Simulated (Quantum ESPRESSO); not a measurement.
# Bands by layer and vacuum level of bilayer T-HfS2, part 3 of 5

How far below the vacuum do the levels of bilayer T-HfS2 lie, and where along the normal do they sit?

Quantum ESPRESSO 7.5; DFT, PBEsol, plane waves, ultrasoft GBRV pseudopotentials, scalar-relativistic (the session's first sound run).

So far, gap on the k-mesh (eV): step 2 (relaxation) 1.24; step 3 (self-consistent run) 1.25.

## Step 5: Bands by layer

The bands are solved at chosen points on the fixed potential, and their plane-wave coefficients give each state's share by layer.

File bands.in:

```
&control
  calculation = 'bands'
  prefix = 'pes'
  outdir = './tmp'
  pseudo_dir = './pp'
  verbosity = 'high'
/
&system
  ibrav = 0
  nat = 6
  ntyp = 2
  ecutwfc = 40.0
  ecutrho = 200.0
  occupations = 'smearing'
  nbnd = 33
  smearing = 'fd'
  degauss = 0.00147
/
&electrons
  conv_thr = 3.6e-08
  mixing_beta = 0.3
  electron_maxstep = 120
  mixing_mode = 'local-TF'
  diago_full_acc = .true.
/
ATOMIC_SPECIES
S 32.0600 s_pbesol_v1.4.uspp.F.UPF
Hf 178.4900 hf_pbesol_v1.uspp.F.UPF
CELL_PARAMETERS angstrom
 3.639663910 0.000000000 0.000000000
 -1.819831950 3.152039930 0.000000000
 0.000000000 0.000000000 23.914368010
ATOMIC_POSITIONS crystal
S 0.333333330 0.666666670 0.676103080
Hf 0.000000000 0.000000000 0.616802370
S 0.666666670 0.333333330 0.557486840
S 0.333333330 0.666666670 0.442513160
Hf 0.000000000 0.000000000 0.383197630
S 0.666666670 0.333333330 0.323896920
K_POINTS crystal
48
 0.33333333 0.33333333 0.00000000 1
 0.31666667 0.31666667 0.00000000 1
 0.30000000 0.30000000 0.00000000 1
 0.28333333 0.28333333 0.00000000 1
 0.26666667 0.26666667 0.00000000 1
 0.25000000 0.25000000 0.00000000 1
 ! [... 40 more points ...]
 0.36666667 0.26666667 0.00000000 1
 0.35000000 0.30000000 0.00000000 1
```

The run is started by

```sh
> OMP_NUM_THREADS=1 mpirun -n 4 pw.x -nk 4 -in bands.in > bands.out
```

The program printed:

```text
[banner, memory and clock lines left out]
Program PWSCF v.7.5 starts

          URL

     Atomic positions and unit cell read from directory:
     ./tmp/pes.save/

     Message from routine setup:
     using ibrav=0 with symmetry is DISCOURAGED, use correct ibrav instead

     G-vector sticks info

     bravais-lattice index     =            0
     lattice parameter (alat)  =       6.8780  a.u.
     unit-cell volume          =    1851.4351 (a.u.)^3
     number of atoms/cell      =            6
     number of atomic types    =            2
     number of electrons       =        48.00
     number of Kohn-Sham states=           33
     kinetic-energy cutoff     =      40.0000  Ry
     charge density cutoff     =     200.0000  Ry
     Exchange-correlation= SLA  PW   PSX  PSC
                           (   1   4  10   8   0   0   0)

     celldm(1)=   6.877968  celldm(2)=   0.000000  celldm(3)=   0.000000
     celldm(4)=   0.000000  celldm(5)=   0.000000  celldm(6)=   0.000000

     crystal axes: (cart. coord. in units of alat)
               a(1) = (   1.000000   0.000000   0.000000 )
               a(2) = (  -0.500000   0.866025   0.000000 )
               a(3) = (   0.000000   0.000000   6.570488 )

     reciprocal axes: (cart. coord. in units 2 pi/alat)
               b(1) = (  1.000000  0.577351 -0.000000 )
               b(2) = (  0.000000  1.154701  0.000000 )
               b(3) = (  0.000000 -0.000000  0.152196 )

     PseudoPot. # 1 for S  read from file:
     ./pp/s_pbesol_v1.4.uspp.F.UPF
     Pseudo is Ultrasoft + core correction, Zval =  6.0
     Generated by new atomic code, or converted to UPF format
     Using radial grid of  907 points,  6 beta functions with:
                l(1) =   0
                l(2) =   0
                l(3) =   1
                l(4) =   1
                l(5) =   2
                l(6) =   2
     Q(r) pseudized with  8 coefficients,  rinner =    1.300   1.300   1.300
                                                       1.300   1.300

     PseudoPot. # 2 for Hf read from file:
     ./pp/hf_pbesol_v1.uspp.F.UPF
     Pseudo is Ultrasoft + core correction, Zval = 12.0
     Generated by new atomic code, or converted to UPF format
     Using radial grid of  921 points,  8 beta functions with:
                l(1) =   0
                l(2) =   0
                l(3) =   0
                l(4) =   1
                l(5) =   1
                l(6) =   2
                l(7) =   2
                l(8) =   3
     Q(r) pseudized with  6 coefficients,  rinner =    1.200   1.200   1.200
                                                       1.200   1.200   1.200
                                                       1.200

     atomic species   valence    mass     pseudopotential
     S                 6.00    32.06000     S ( 1.00)
     Hf               12.00   178.49000     Hf( 1.00)

     12 Sym. Ops., with inversion, found

                                    s                        frac. trans.

      isym =  1     identity

 cryst.   s( 1) = (     1          0          0      )
                  (     0          1          0      )
                  (     0          0          1      )

 cart.    s( 1) = (  1.0000000 -0.0000000  0.0000000 )
                  (  0.0000000  1.0000000  0.0000000 )
                  (  0.0000000  0.0000000  1.0000000 )

      isym =  2     180 deg rotation - cart. axis [1,0,0]

 cryst.   s( 2) = (     1          0          0      )
                  (    -1         -1          0      )
                  (     0          0         -1      )

 cart.    s( 2) = (  1.0000000 -0.0000000  0.0000000 )
                  (  0.0000000 -1.0000000  0.0000000 )
                  (  0.0000000  0.0000000 -1.0000000 )

      isym =  3     120 deg rotation - cryst. axis [0,0,1]

 cryst.   s( 3) = (     0          1          0      )
                  (    -1         -1          0      )
                  (     0          0          1      )

 cart.    s( 3) = ( -0.5000000 -0.8660258  0.0000000 )
                  (  0.8660250 -0.5000000  0.0000000 )
                  (  0.0000000  0.0000000  1.0000000 )

      isym =  4     120 deg rotation - cryst. axis [0,0,-1]

 cryst.   s( 4) = (    -1         -1          0      )
                  (     1          0          0      )
                  (     0          0          1      )

 cart.    s( 4) = ( -0.5000000  0.8660258  0.0000000 )
                  ( -0.8660250 -0.5000000  0.0000000 )
                  (  0.0000000  0.0000000  1.0000000 )

      isym =  5     180 deg rotation - cryst. axis [0,1,0]

 cryst.   s( 5) = (    -1         -1          0      )
[...]
cart.    s( 5) = ( -0.5000000 -0.8660258  0.0000000 )
[...]
isym =  6     180 deg rotation - cryst. axis [1,1,0]

 cryst.   s( 6) = (     0          1          0      )
[...]
cart.    s( 6) = ( -0.5000000  0.8660258  0.0000000 )
[...]
isym =  7     inversion

 cryst.   s( 7) = (    -1          0          0      )
[...]
cart.    s( 7) = ( -1.0000000  0.0000000  0.0000000 )
[...]
isym =  8     inv. 180 deg rotation - cart. axis [1,0,0]

 cryst.   s( 8) = (    -1          0          0      )
[...]
cart.    s( 8) = ( -1.0000000  0.0000000  0.0000000 )
[...]
isym =  9     inv. 120 deg rotation - cryst. axis [0,0,1]

 cryst.   s( 9) = (     0         -1          0      )
[...]
cart.    s( 9) = (  0.5000000  0.8660258  0.0000000 )
[...]
isym = 10     inv. 120 deg rotation - cryst. axis [0,0,-1]

 cryst.   s(10) = (     1          1          0      )
[...]
cart.    s(10) = (  0.5000000 -0.8660258  0.0000000 )
[...]
isym = 11     inv. 180 deg rotation - cryst. axis [0,1,0]

 cryst.   s(11) = (     1          1          0      )
                  (     0         -1          0      )
                  (     0          0          1      )

 cart.    s(11) = (  0.5000000  0.8660258  0.0000000 )
                  (  0.8660250 -0.5000000  0.0000000 )
                  (  0.0000000  0.0000000  1.0000000 )

      isym = 12     inv. 180 deg rotation - cryst. axis [1,1,0]

 cryst.   s(12) = (     0         -1          0      )
                  (    -1          0          0      )
                  (     0          0          1      )

 cart.    s(12) = (  0.5000000 -0.8660258  0.0000000 )
                  ( -0.8660250 -0.5000000  0.0000000 )
                  (  0.0000000  0.0000000  1.0000000 )

   Cartesian axes

     site n.     atom                  positions (alat units)
[...]
k(    1) = (   0.3333333   0.5773505   0.0000000), wk =   0.0416667
        k(    2) = (   0.3166667   0.5484830   0.0000000), wk =   0.0416667
        k(    3) = (   0.3000000   0.5196155   0.0000000), wk =   0.0416667
        k(    4) = (   0.2833333   0.4907480   0.0000000), wk =   0.0416667
        k(    5) = (   0.2666667   0.4618804   0.0000000), wk =   0.0416667
        k(    6) = (   0.2500000   0.4330129   0.0000000), wk =   0.0416667
        k(    7) = (   0.2333333   0.4041454   0.0000000), wk =   0.0416667
        k(    8) = (   0.2166667   0.3752779   0.0000000), wk =   0.0416667
        k(    9) = (   0.2000000   0.3464103   0.0000000), wk =   0.0416667
        k(   10) = (   0.1833333   0.3175428   0.0000000), wk =   0.0416667
        k(   11) = (   0.1666667   0.2886753   0.0000000), wk =   0.0416667
        k(   12) = (   0.1500000   0.2598077   0.0000000), wk =   0.0416667
        k(   13) = (   0.1333333   0.2309402   0.0000000), wk =   0.0416667
        k(   14) = (   0.1166667   0.2020727   0.0000000), wk =   0.0416667
        k(   15) = (   0.1000000   0.1732052   0.0000000), wk =   0.0416667
        k(   16) = (   0.0833333   0.1443376   0.0000000), wk =   0.0416667
[...]
cryst. coord.
[...]
k(   41) = (   0.4666667   0.0666667   0.0000000), wk =   0.0416667
        k(   42) = (   0.4500000   0.1000000   0.0000000), wk =   0.0416667
        k(   43) = (   0.4333333   0.1333333   0.0000000), wk =   0.0416667
        k(   44) = (   0.4166667   0.1666667   0.0000000), wk =   0.0416667
        k(   45) = (   0.4000000   0.2000000   0.0000000), wk =   0.0416667
        k(   46) = (   0.3833333   0.2333333   0.0000000), wk =   0.0416667
        k(   47) = (   0.3666667   0.2666667   0.0000000), wk =   0.0416667
        k(   48) = (   0.3500000   0.3000000   0.0000000), wk =   0.0416667

     Dense  grid:    88511 G-vectors     FFT dimensions: (  32,  32, 216)

     Smooth grid:    63151 G-vectors     FFT dimensions: (  27,  27, 192)

     Dynamical RAM for                 wfc:       3.98 MB

     Dynamical RAM for     wfc (w. buffer):       3.98 MB

     Dynamical RAM for           str. fact:       2.70 MB

     Dynamical RAM for           local pot:       0.00 MB

     Dynamical RAM for          nlocal pot:      14.96 MB

     Dynamical RAM for                qrad:       5.45 MB

     Dynamical RAM for          rho,v,vnew:       9.11 MB

     Dynamical RAM for           G-vectors:       5.55 MB

     Dynamical RAM for          h,s,v(r/c):       0.20 MB

     Dynamical RAM for          <psi|beta>:       0.06 MB

     Dynamical RAM for                 psi:       7.96 MB

     Dynamical RAM for                hpsi:       7.96 MB

     Dynamical RAM for                spsi:       7.96 MB

     Dynamical RAM for      wfcinit/wfcrot:       7.99 MB

     Dynamical RAM for           addusdens:     129.99 MB

     Check: negative core charge=   -0.000017

     The potential is recalculated from file :
     ./tmp/pes.save/charge-density

     negative rho (up, down):  2.234E-01 0.000E+00
     Starting wfcs are   42 randomized atomic wfcs

     Band Structure Calculation
     Davidson diagonalization with overlap

     Computing kpt #:     1  of    12 on this pool

     Computing kpt #:     2  of    12 on this pool

     Computing kpt #:     3  of    12 on this pool

     Computing kpt #:     4  of    12 on this pool

     Computing kpt #:     5  of    12 on this pool

     Computing kpt #:     6  of    12 on this pool

     Computing kpt #:     7  of    12 on this pool

     Computing kpt #:     8  of    12 on this pool

     Computing kpt #:     9  of    12 on this pool

     Computing kpt #:    10  of    12 on this pool

     Computing kpt #:    11  of    12 on this pool

     Computing kpt #:    12  of    12 on this pool

     ethr =  7.50E-11,  avg # of iterations = 76.0

     End of band structure calculation

          k = 0.3333 0.5774 0.0000 (  7875 PWs)   bands (ev):

   -61.6323 -61.6323 -30.3429 -30.3429 -30.3428 -30.3427 -30.2799 -30.2797
   -11.2409 -11.2409 -11.1779 -11.1779  -3.7826  -3.5223  -3.4868  -3.4868
    -3.2585  -3.2585  -1.8038  -1.7669  -1.7669  -1.5032  -1.5032  -1.3833
     2.7911   2.9452   3.7251   3.7251   3.9291   3.9291   6.0498   6.0498
     6.4211

          k = 0.3167 0.5485 0.0000 (  7905 PWs)   bands (ev):

   -61.6323 -61.6323 -30.3522 -30.3521 -30.3325 -30.3325 -30.2802 -30.2800
   -11.2655 -11.2336 -11.1772 -11.1753  -3.8234  -3.6757  -3.4868  -3.3343
    -3.2229  -3.2009  -1.8490  -1.7834  -1.7746  -1.5008  -1.4624  -1.3606
     2.7901   2.9242   3.6176   3.8530   3.8586   3.9914   5.9083   6.1779
     6.2592

          k = 0.3000 0.5196 0.0000 (  7919 PWs)   bands (ev):

   -61.6324 -61.6324 -30.3595 -30.3595 -30.3220 -30.3220 -30.2807 -30.2804
   -11.2977 -11.2369 -11.1859 -11.1766  -3.8866  -3.8073  -3.4861  -3.2803
    -3.0757  -3.0576  -1.9283  -1.8244  -1.8111  -1.5115  -1.3604  -1.2998
     2.7899   2.8864   3.5100   3.7697   4.0030   4.0417   5.7933   6.0138
     6.4387

          k = 0.2833 0.4907 0.0000 (  7931 PWs)   bands (ev):

   -61.6325 -61.6325 -30.3644 -30.3643 -30.3115 -30.3114 -30.2815 -30.2813
   -11.3343 -11.2419 -11.2083 -11.1927  -3.9231  -3.8945  -3.4938  -3.2536
    -2.9291  -2.8631  -2.0012  -1.8850  -1.8561  -1.5373  -1.2354  -1.2125
     2.7859   2.8524   3.4055   3.6759   4.0835   4.1289   5.7040   5.8612
     6.6544

          k = 0.2667 0.4619 0.0000 (  7923 PWs)   bands (ev):

[...]
6.8574

          k = 0.2500 0.4330 0.0000 (  7933 PWs)   bands (ev):

[...]
6.8614

          k = 0.2333 0.4041 0.0000 (  7927 PWs)   bands (ev):

[...]
6.6886

          k = 0.2167 0.3753 0.0000 (  7905 PWs)   bands (ev):

[...]
6.4552

          k = 0.2000 0.3464 0.0000 (  7917 PWs)   bands (ev):

[...]
6.1933

          k = 0.1833 0.3175 0.0000 (  7901 PWs)   bands (ev):

[...]
5.9310

          k = 0.1667 0.2887 0.0000 (  7907 PWs)   bands (ev):

[...]
5.6955

          k = 0.1500 0.2598 0.0000 (  7889 PWs)   bands (ev):

[...]
5.5268

          k = 0.1333 0.2309 0.0000 (  7885 PWs)   bands (ev):

[...]
5.4893

          k = 0.1167 0.2021 0.0000 (  7871 PWs)   bands (ev):

[...]
5.5291

          k = 0.1000 0.1732 0.0000 (  7861 PWs)   bands (ev):

[...]
5.5965

          k = 0.0833 0.1443 0.0000 (  7841 PWs)   bands (ev):

[...]
k = 0.4667 0.3464 0.0000 (  7942 PWs)   bands (ev):

[...]
6.3672

          k = 0.4500 0.3753 0.0000 (  7937 PWs)   bands (ev):

[...]
6.4924

          k = 0.4333 0.4041 0.0000 (  7921 PWs)   bands (ev):

[...]
6.6075

          k = 0.4167 0.4330 0.0000 (  7919 PWs)   bands (ev):

[...]
6.6458

          k = 0.4000 0.4619 0.0000 (  7911 PWs)   bands (ev):

[...]
6.6102

          k = 0.3833 0.4907 0.0000 (  7927 PWs)   bands (ev):

[...]
6.5167

          k = 0.3667 0.5196 0.0000 (  7939 PWs)   bands (ev):

   -61.6324 -61.6324 -30.3625 -30.3623 -30.3200 -30.3200 -30.2806 -30.2804
   -11.3092 -11.2662 -11.1611 -11.1455  -3.9555  -3.8952  -3.4236  -3.2587
    -3.0360  -3.0195  -1.9247  -1.8367  -1.7871  -1.5500  -1.3268  -1.3251
     2.7517   2.7949   3.6855   3.8268   3.9216   4.0248   5.8486   6.0236
     6.3816

          k = 0.3500 0.5485 0.0000 (  7905 PWs)   bands (ev):

   -61.6323 -61.6323 -30.3529 -30.3528 -30.3319 -30.3319 -30.2801 -30.2800
   -11.2676 -11.2397 -11.1727 -11.1697  -3.8360  -3.7028  -3.4584  -3.3322
    -3.2124  -3.2014  -1.8455  -1.7921  -1.7664  -1.5222  -1.4422  -1.3643
     2.7851   2.9096   3.6601   3.8281   3.8668   3.9859   5.9220   6.1704
     6.2549

     XML data file, pseudopotentials, collected wavefunctions

                                        0.00s GPU  (     751 calls)
```

It took 91 s on 4 MPI ranks of Arm Neoverse V1, shared host; 6.1 min of CPU time.

A(k,E), total over k along the path and E. Zero: valence-band maximum.

Values in eV⁻¹, 12 rows by 16 columns, each cell a mean:
```
0.52 0.99 1.69 2.09 2.04 1.88 1.54 1.74 1.88 1.67 0.84 0.65 0.75 0.66 0.63 0.51
2.83 2.29 1.75 1.67 1.61 0.82 0.41 0.54 1.26 2.24 2.89 2.87 2.82 2.91 2.98 2.92
2.07 2.50 2.79 2.73 2.69 2.64 2.24 2.51 2.46 1.40 0.51 0.32 0.29 0.40 1.25 1.97
0.32 0.36 0.53 0.79 1.12 2.02 2.81 2.41 1.72 1.63 1.49 1.31 1.23 1.50 0.89 0.33
0.16 0.17 0.21 0.30 0.45 0.66 1.14 0.85 0.57 0.46 0.49 0.63 0.69 0.34 0.18 0.16
0.32 0.46 1.21 1.70 2.35 3.53 3.44 3.65 3.04 2.44 1.69 1.27 1.15 0.75 0.42 0.32
3.55 2.96 2.33 2.38 2.47 1.47 1.13 1.19 1.93 1.67 2.34 2.84 2.87 3.15 3.11 3.56
2.03 3.34 3.54 3.14 2.71 2.74 2.97 2.88 2.63 3.33 3.34 3.47 3.72 3.64 3.52 2.06
4.15 3.05 3.07 3.05 2.43 1.72 1.37 1.50 2.10 2.66 2.41 1.49 1.25 1.46 2.13 4.04
0.68 0.90 0.56 0.39 0.55 0.83 0.90 0.87 0.71 0.49 0.90 1.55 1.55 1.59 1.51 0.76
0.13 0.13 0.11 0.10 0.10 0.11 0.11 0.11 0.10 0.10 0.12 0.19 0.29 0.24 0.16 0.13
0.06 0.06 0.06 0.05 0.05 0.05 0.05 0.05 0.05 0.05 0.06 0.06 0.07 0.07 0.06 0.06
```
Columns: k along the path (Å⁻¹) from 0 to 2.72; rows upwards: E (eV) from -7.29 to 5.37.

A(k,E), top over k along the path and E. Zero: valence-band maximum.

Values in eV⁻¹, 12 rows by 16 columns, each cell a mean:
```
0.20 0.36 0.61 0.74 0.72 0.59 0.43 0.51 0.63 0.60 0.31 0.25 0.30 0.26 0.24 0.19
1.10 0.93 0.71 0.63 0.56 0.26 0.13 0.17 0.41 0.81 1.13 1.20 1.22 1.24 1.21 1.14
0.79 0.92 1.00 0.98 0.96 0.91 0.73 0.84 0.88 0.53 0.19 0.12 0.11 0.15 0.46 0.75
0.12 0.13 0.19 0.28 0.40 0.73 1.05 0.89 0.61 0.56 0.50 0.43 0.40 0.50 0.31 0.12
0.05 0.06 0.07 0.09 0.14 0.20 0.33 0.25 0.18 0.15 0.16 0.20 0.22 0.11 0.06 0.05
0.10 0.14 0.35 0.49 0.68 1.00 0.95 1.02 0.87 0.71 0.49 0.37 0.34 0.23 0.13 0.10
1.08 0.89 0.69 0.70 0.72 0.45 0.36 0.37 0.56 0.49 0.69 0.86 0.88 0.96 0.93 1.08
0.65 1.05 1.12 0.99 0.87 0.90 0.98 0.95 0.86 1.05 1.07 1.08 1.13 1.11 1.10 0.66
1.22 0.91 0.93 0.96 0.81 0.60 0.49 0.53 0.72 0.85 0.73 0.44 0.36 0.43 0.63 1.18
0.19 0.25 0.16 0.11 0.16 0.25 0.28 0.27 0.21 0.14 0.27 0.46 0.46 0.46 0.43 0.21
0.04 0.04 0.03 0.03 0.03 0.03 0.04 0.04 0.03 0.03 0.04 0.06 0.09 0.07 0.05 0.04
0.02 0.02 0.02 0.02 0.02 0.02 0.02 0.02 0.02 0.02 0.02 0.02 0.02 0.02 0.02 0.02
```
Columns: k along the path (Å⁻¹) from 0 to 2.72; rows upwards: E (eV) from -7.29 to 5.37.

A(k,E), middle over k along the path and E. Zero: valence-band maximum.

Ten even steps from '0' (0.01 eV⁻¹) to '9' (2.40 eV⁻¹), each cell a mean:
```
001222333321112222210000000000
000001111000000011000000000000
221111221000000011233222222222
322211012321112333210000001123
222333322223333321000000000122
011122334444344311000000002210
000000000012221122222111221000
000000000000000000011222100000
000000000011211000000000000000
000000122359996432210000000000
000134335673236665543333211000
334432344422222422355555544433
875555444100100133223333456678
234665553333333346656677777532
234433334454445433333333333432
974456543211111234443222223469
455542222211111222233110012344
000000000011111000001333333210
000000000000000000000011100000
000000000000000000000000000000
000000000000000000000000000000
000000000000000000000000000000
```
Columns: k along the path (Å⁻¹) from 0 to 2.72; rows upwards: E (eV) from -7.29 to 5.37.

Peaks of A(k,E) at the labelled points: for each region the eleven nearest the zero at most, each over 6 % of that point's highest, and the highest may be left out; weight and spread sum the levels within three half widths or 0.3 eV, so near peaks share levels. Peaks of the spectral function, the first 40 of 57 rows:

```tsv
point	weight on	E (eV)	A (1/eV)	weight near the peak	rms spread of levels (eV)
K	total	-3.67	6.739	6	0.178
K	total	-1.93	6.424	6	0.163
K	total	-1.73	6.161	6	0.163
K	total	2.69	3.094	2	0.077
K	total	3.63	5.243	4	0.102
K	top	-3.49	1.928	1.759	0.184
K	top	-1.93	2.062	1.843	0.159
K	top	2.69	1.185	0.766	0.077
K	top	3.63	2.03	1.551	0.102
K	middle	-3.69	3.186	2.483	0.149
K	middle	-1.91	2.301	2.313	0.167
K	middle	-1.69	2.463	2.313	0.167
K	middle	2.67	0.725	0.468	0.077
K	middle	3.63	1.182	0.898	0.102
Γ	total	-4.51	1.805	1	0
Γ	total	-3.73	1.987	1	0
Γ	total	-2.75	6.489	4	0.018
Γ	total	-1.31	1.967	1	0
Γ	total	-0.09	7.195	5	0.075
Γ	total	2.01	6.574	4	0.02
Γ	total	2.85	3.378	2	0.053
Γ	total	5.43	2.775	3	0.226
Γ	top	-4.51	0.555	0.301	0
Γ	top	-3.73	0.737	0.384	0
Γ	top	-2.75	2.147	1.323	0.018
Γ	top	-1.31	0.631	0.325	0
Γ	top	-0.09	1.959	1.355	0.076
Γ	top	2.01	2.486	1.528	0.02
Γ	top	2.85	1.035	0.595	0.053
Γ	middle	-4.51	0.695	0.397	0
Γ	middle	-3.73	0.512	0.233	0
Γ	middle	-2.75	2.195	1.354	0.018
Γ	middle	-1.31	0.704	0.349	0
Γ	middle	-0.07	3.278	2.289	0.074
Γ	middle	2.01	1.597	0.945	0.02
Γ	middle	2.87	1.304	0.808	0.053
M	total	-4.87	3.143	2	0.045
M	total	-3.35	2.245	2	0.23
M	total	-2.37	5.381	5	0.238
M	total	-1.57	2.789	3	0.234
```

States with weight above 0.08 nearest the zero at K of the zone, within the window kept, -4.9 to 5.4 eV (levels that the program groups as degenerate share a row):

```tsv
E (eV)	weight, total	weight, top	weight, middle
-3.72	1.00	0.32	0.36
-3.68	2.00	0.33	1.34
-3.45	2.00	0.86	0.27
-2.00	1.00	0.30	0.39
-1.96	2.00	0.69	0.61
-1.70	2.00	0.60	0.81
-1.58	1.00	0.25	0.51
2.60	1.00	0.38	0.24
2.75	1.00	0.39	0.22
3.53	2.00	0.78	0.45
```

States with weight above 0.08 nearest the zero at Γ of the zone, within the window kept, -4.9 to 5.4 eV (levels that the program groups as degenerate share a row):

```tsv
E (eV)	weight, total	weight, top	weight, middle
-2.77	2.00	0.65	0.70
-2.73	2.00	0.67	0.66
-1.32	1.00	0.33	0.35
-0.19	1.00	0.29	0.42
-0.12	2.00	0.53	0.93
0.00	2.00	0.53	0.94
1.98	2.00	0.76	0.48
2.02	2.00	0.77	0.47
2.81	1.00	0.32	0.37
2.92	1.00	0.28	0.44
```

States with weight above 0.08 nearest the zero at M of the zone, within the window kept, -4.9 to 5.4 eV (levels that the program groups as degenerate share a row):

```tsv
E (eV)	weight, total	weight, top	weight, middle
-2.56	1.00	0.26	0.48
-2.42	1.00	0.31	0.37
-2.33	1.00	0.41	0.18
-2.22	1.00	0.18	0.63
-1.60	1.00	0.36	0.28
-1.24	1.00	0.31	0.38
-1.03	1.00	0.27	0.47
-0.91	1.00	0.29	0.42
1.25	1.00	0.35	0.30
1.29	1.00	0.30	0.41
```

[end of part 3 of 5]

[Logs are printed without paths, hosts, clocks, repeated set-up lines and the standing remarks that a program may print on its own settings, such as how far it seeks lower states.]

[Hosts, paths, dates, database ids (printed as entryN), source tags and the programs' standing remarks are cut or masked in the printed files.]

[Maps of the electrostatic potential energy from the unnamed code leave out the sawtooth potential of an applied field or a dipole correction, so their vacuum need not be flat; work functions include it.]
